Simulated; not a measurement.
# N_i (7-fold void) (+1) in a 120-atom cell of Be3N2 (P6_3/mmc), part 2 of 2

Wanted: the geometry of N_i (7-fold void) at charge +1 in Be3N2 (P6_3/mmc), and the states that it brings. We take a cell of 120 host atoms with 1 N put in.

Plane-wave PAW DFT, PBEsol and r2SCAN; relaxation and single points of a defect supercell at fixed charge in a uniform background.

So far. Step 3 (Single point on the relaxed structure): Under PBEsol at the first k-point of a 2×2×2 shifted mesh, the highest filled state is spread over 9 of 121 atoms, and the lowest empty one, 0.73 eV above it, is spread over 6 of 121 atoms.

### 5. A twin run

A result that moves with a numerical setting isn't converged in it, so settings are changed against the first run's last step.

Input file qp1.try0/input.yaml:

```yaml
crystal:
  lattice:
    - [8.51188336, 4.91433815, 0.0]
    - [-8.51188336, 4.91433815, 0.0]
    - [0.0, 0.0, 9.71005664]
  atoms:
    - { symbol: Be, position: [-0.00022592, 0.33494765, 0.07995187] }
    - { symbol: Be, position: [0.16819894, 0.16634725, 0.07994721] }
    - { symbol: Be, position: [0.33254179, -0.00212877, 0.07846411] }
    - { symbol: Be, position: [0.0007452, 0.16729771, 0.5754709] }
    - { symbol: Be, position: [0.16802432, -0.00191037, 0.57851845] }
    - { symbol: Be, position: [0.33193445, 0.32956597, 0.57865211] }
    - { symbol: Be, position: [0.0053189, 0.17202613, 0.91723457] }
    - { symbol: Be, position: [0.1673195, 0.00033021, 0.92247092] }
    - { symbol: Be, position: [0.33041023, 0.32849211, 0.92120207] }
    - { symbol: Be, position: [-0.00175737, 0.33387452, 0.42250044] }
    - { symbol: Be, position: [0.16738622, 0.16494027, 0.4224825] }
    - { symbol: Be, position: [0.33157512, -0.00144918, 0.42131167] }
    - { symbol: Be, position: [-0.00091726, -0.00275692, 0.25871482] }
    - { symbol: Be, position: [0.16336406, 0.32998865, 0.2562781] }
    - { symbol: Be, position: [0.33143244, 0.16412636, 0.25015716] }
    - { symbol: Be, position: [0.00166435, 0.00126562, 0.74005733] }
    - { symbol: Be, position: [0.16682654, 0.33345404, 0.74491292] }
    - { symbol: Be, position: [0.33269642, 0.16538382, 0.75058232] }
    - { symbol: "N", position: [0.00650007, 0.00486155, 0.00162987] }
    - { symbol: "N", position: [0.16508678, 0.33171483, 0.00056367] }
    - { symbol: "N", position: [0.33268624, 0.16413426, 0.0006569] }
    - { symbol: "N", position: [-0.00045659, -0.00101382, 0.49813157] }
    - { symbol: "N", position: [0.16509532, 0.33172123, 0.5005613] }
    - { symbol: "N", position: [0.33216227, 0.16464786, 0.50065582] }
    - { symbol: "N", position: [-0.0020459, 0.33166461, 0.25168177] }
    - { symbol: "N", position: [0.16502957, 0.16457697, 0.25166888] }
    - { symbol: "N", position: [0.33143591, -0.00204851, 0.25008681] }
    - { symbol: "N", position: [3.967e-05, 0.16666385, 0.74674361] }
    - { symbol: "N", position: [0.16637436, -0.00071734, 0.74987691] }
    - { symbol: "N", position: [0.33223559, 0.33178076, 0.7494739] }
    - { symbol: Be, position: [-0.00210904, 0.83256579, 0.08112126] }
    - { symbol: Be, position: [0.1628787, 0.6631263, 0.07869022] }
    - { symbol: Be, position: [0.32486026, 0.49142195, 0.08391329] }
    - { symbol: Be, position: [-0.00138285, 0.66491529, 0.5798477] }
    - { symbol: Be, position: [0.16280007, 0.49848526, 0.57867015] }
    - { symbol: Be, position: [0.32914753, 0.83287461, 0.57871215] }
    - { symbol: Be, position: [-0.0023449, 0.66557102, 0.92269036] }
    - { symbol: Be, position: [0.16197359, 0.49709413, 0.92120715] }
    - { symbol: Be, position: [0.3322999, 0.83086355, 0.9200385] }
    - { symbol: Be, position: [0.00106209, 0.83060115, 0.42244866] }
    - { symbol: Be, position: [0.16217202, 0.66535644, 0.42265431] }
    - { symbol: Be, position: [0.32944458, 0.49614237, 0.42567455] }
    - { symbol: Be, position: [-0.00250083, 0.49806458, 0.25055228] }
    - { symbol: Be, position: [0.16521492, 0.83130501, 0.24864582] }
    - { symbol: Be, position: [0.32852615, 0.66217681, 0.26110629] }
    - { symbol: Be, position: [-0.00124236, 0.49932249, 0.75097232] }
    - { symbol: Be, position: [0.16498445, 0.83214696, 0.75253855] }
    - { symbol: Be, position: [0.33110439, 0.66620327, 0.74241423] }
    - { symbol: "N", position: [-0.00248637, 0.49932557, 0.00050857] }
    - { symbol: "N", position: [0.16509839, 0.8317264, 0.00057564] }
    - { symbol: "N", position: [0.32367932, 0.6585788, -0.00046682] }
    - { symbol: "N", position: [-0.00197312, 0.49879777, 0.50051362] }
    - { symbol: "N", position: [0.16509971, 0.83172754, 0.50058515] }
    - { symbol: "N", position: [0.3306458, 0.66445723, 0.50302876] }
    - { symbol: "N", position: [-0.00159879, 0.83111997, 0.25175739] }
    - { symbol: "N", position: [0.16381948, 0.66416693, 0.25129275] }
    - { symbol: "N", position: [0.33015171, 0.49677984, 0.25440674] }
    - { symbol: "N", position: [-0.00124199, 0.66550115, 0.75107116] }
    - { symbol: "N", position: [0.16515986, 0.49886526, 0.74948412] }
    - { symbol: "N", position: [0.33179955, 0.83233231, 0.74940698] }
    - { symbol: Be, position: [0.49654758, 0.32962299, 0.07868422] }
    - { symbol: Be, position: [0.66577847, 0.16443879, 0.08111541] }
    - { symbol: Be, position: [0.86387315, 0.03045596, 0.08410806] }
    - { symbol: Be, position: [0.49835978, 0.16513656, 0.57985631] }
    - { symbol: Be, position: [0.66516397, 0.00114318, 0.57443449] }
    - { symbol: Be, position: [0.83152944, 0.33481407, 0.57852636] }
    - { symbol: Be, position: [0.4989004, 0.16436398, 0.92270416] }
    - { symbol: Be, position: [0.67448056, 0.01948134, 0.91265708] }
    - { symbol: Be, position: [0.83365761, 0.33384345, 0.92247722] }
    - { symbol: Be, position: [0.49865104, 0.32862935, 0.42263791] }
    - { symbol: Be, position: [0.66413495, 0.16778679, 0.4224568] }
    - { symbol: Be, position: [0.83213756, -0.00115267, 0.42248309] }
    - { symbol: Be, position: [0.498089, -0.0013063, 0.25565051] }
    - { symbol: Be, position: [0.66467134, 0.33184699, 0.24862949] }
    - { symbol: Be, position: [0.83061429, 0.16572458, 0.25831718] }
    - { symbol: Be, position: [0.49813224, -0.00128677, 0.74612507] }
    - { symbol: Be, position: [0.66552165, 0.33160831, 0.75253517] }
    - { symbol: Be, position: [0.83462985, 0.16828822, 0.73967077] }
    - { symbol: "N", position: [0.50119765, -0.00433063, 0.00048674] }
    - { symbol: "N", position: [0.66510114, 0.33173021, 0.00057981] }
    - { symbol: "N", position: [0.83828953, 0.17316747, 0.00175195] }
    - { symbol: "N", position: [0.49752861, -0.00069389, 0.5004592] }
    - { symbol: "N", position: [0.66509446, 0.33172491, 0.50058421] }
    - { symbol: "N", position: [0.8323607, 0.1661823, 0.49833642] }
    - { symbol: "N", position: [0.4975364, 0.33044809, 0.25128354] }
    - { symbol: "N", position: [0.66449202, 0.16503082, 0.25175582] }
    - { symbol: "N", position: [0.83082428, -0.00253861, 0.24979367] }
    - { symbol: "N", position: [0.49887445, 0.16538122, 0.75108254] }
    - { symbol: "N", position: [0.66663929, 0.00302711, 0.74284487] }
    - { symbol: "N", position: [0.83265407, 0.33300096, 0.74987935] }
    - { symbol: Be, position: [0.477445, 0.82262706, 0.08854344] }
    - { symbol: Be, position: [0.65576855, 0.64398263, 0.08854062] }
    - { symbol: Be, position: [0.83130504, 0.49910142, 0.07845571] }
    - { symbol: Be, position: [0.49803649, 0.66458433, 0.57865426] }
    - { symbol: Be, position: [0.66606225, 0.49566926, 0.57869838] }
    - { symbol: Be, position: [0.83458444, 0.83194249, 0.57442196] }
    - { symbol: Be, position: [0.46628627, 0.63298699, 0.91701525] }
    - { symbol: Be, position: [0.66442688, 0.49903818, 0.92004264] }
    - { symbol: Be, position: [0.85273732, 0.84081828, 0.91263416] }
    - { symbol: Be, position: [0.49561152, 0.831498, 0.42672992] }
    - { symbol: Be, position: [0.66501641, 0.6623111, 0.42671435] }
    - { symbol: Be, position: [0.83184069, 0.49830694, 0.42130654] }
    - { symbol: Be, position: [0.49556404, 0.49516208, 0.26150339] }
    - { symbol: Be, position: [0.66157051, 0.82820917, 0.25862847] }
    - { symbol: Be, position: [0.83207182, 0.6647377, 0.25511455] }
    - { symbol: Be, position: [0.49957246, 0.49772106, 0.74282238] }
    - { symbol: Be, position: [0.6686023, 0.83521767, 0.74246248] }
    - { symbol: Be, position: [0.83210032, 0.66475288, 0.74556866] }
    - { symbol: "N", position: [0.49191593, 0.49030691, -0.00058164] }
    - { symbol: "N", position: [0.71368384, 0.8802546, -0.04312085] }
    - { symbol: "N", position: [0.82901276, 0.66778404, 0.00065536] }
    - { symbol: "N", position: [0.49782568, 0.49726319, 0.50281239] }
    - { symbol: "N", position: [0.66509489, 0.83172356, 0.5005756] }
    - { symbol: "N", position: [0.83266611, 0.66414605, 0.50067358] }
    - { symbol: "N", position: [0.49375922, 0.83016115, 0.25834078] }
    - { symbol: "N", position: [0.66355954, 0.66041452, 0.25831742] }
    - { symbol: "N", position: [0.83132393, 0.49807134, 0.25008308] }
    - { symbol: "N", position: [0.4993581, 0.66597825, 0.75134495] }
    - { symbol: "N", position: [0.66569749, 0.49842045, 0.74940305] }
    - { symbol: "N", position: [0.83642106, 0.83327895, 0.74282263] }
    - { symbol: "N", position: [0.61649101, 0.78318538, 0.04428199] }
  host:
    repeats: [2, 2, 1]
    atoms:
      - { symbol: Be, position: [0.0, 0.66666667, 0.07824696] }
      - { symbol: Be, position: [0.33333333, 0.33333333, 0.07824696] }
      # ... 28 more atoms of the perfect host
total_charge: 1
basis:
  ecutwfc: 420
  xc_grid: 1
hamiltonian:
  xc: pbesol
kpoints:
  mp_grid: { grid: [1, 1, 1], shift: [0.25, 0.25, 0.25] }
scf:
  occupations: { method: fixed }
  max_iter: 60
output:
  forces: true
  eigenvalues: true
  charged_corrections:
    epsilon: [4.54, 4.54, 5.47]
    static_epsilon: [11.71, 11.71, 32.82]
    defect_position: [0.5, 0.666667, 0.09025]
```

On the command line:

```bash
$ dft run input.yaml --threads 4 --pin off --max-ram 7536MiB --backend cpu --events-out ev --progress --plain --runs-dir out
```

Run time: 17 s. Hardware: 4 threads of Arm Neoverse V2, shared host; peak memory 1.5 GiB; 66 s of CPU time.

What was changed: basis.xc_grid = 1 (was 2). The energy moves by 1.5 meV alone, so this change doesn't matter here.

From the caveats of place-levels on the PBEsol run of this state at a 2×2×2 shifted mesh, each cut to its opening words:

- charge +1: its displacements don't fall off away from the defect: farther atoms stand 0.029 Å off the host's places

### 6. What came out

| Property | Result |
| --- | --- |
| charge | +1 |
| total moment | none, the run has no spin polarisation |
| energy gained in the first finished relaxation of this state as set up | 10.44 eV, from the start as set up |
| largest displacement from the places given at the start (PBEsol) | 1.23 Å |
| neighbours of N121 (PBEsol) | N 1.28, Be 1.65, Be 1.65, Be 1.93, Be 2.13, Be 2.46, Be 2.46, Be 2.46 Å |
| correction by place-levels, image charge and alignment (PBEsol) | 0.20 eV |
| highest filled state at the first k-point | spread over 9 of 121 atoms |
| lowest empty state at the first k-point | 0.73 eV above it, spread over 6 of 121 atoms |

In words: At charge +1 the cell relaxes by 10.44 eV from its start (a figure that depends in part on that start) in its first finished relaxation; after the last one (PBEsol) atoms stand up to 1.23 Å from the places given at the start; at the first k-point the highest filled state is spread over 9 of 121 atoms and the lowest empty one lies 0.73 eV above it. place-levels (PBEsol) holds charge +1 at 0 μB (lowest) and 2 μB (0.14 eV over the lowest), and puts (+1/0) at 0.37 eV above the valence top, with a gap of 3.25 eV. The energy fell by 10.436 eV from the randomly displaced start; against the sites as typed, N121 ends farthest off, by 1.23 Å, once the mean shift is taken out. N121 ends 1.23 Å from where it was put, so the defect's name tells the start alone. Against a neutral run at the same places, place-levels reads the difference in charge as narrow (1.14 Å where it is widest against the cell, wide from 1.47 Å); the carrier so read can be that of either run. Limits: PBEsol makes the gap too small and tends to spread out bound carriers.

[Logs are printed without paths, hosts, clocks, repeated set-up lines and the standing remarks that a program may print on its own settings, such as how far it seeks lower states.]

[Hosts, paths, dates, database ids (printed as entryN), source tags and the programs' standing remarks are cut or masked in the printed files.]

[A defect's name tells the site on which it was built; relaxed atoms can leave that site.]

[For some hosts the program warned that the k-mesh of the response run may be too coarse for force constants and the static dielectric constant; such warnings are not shown here.]
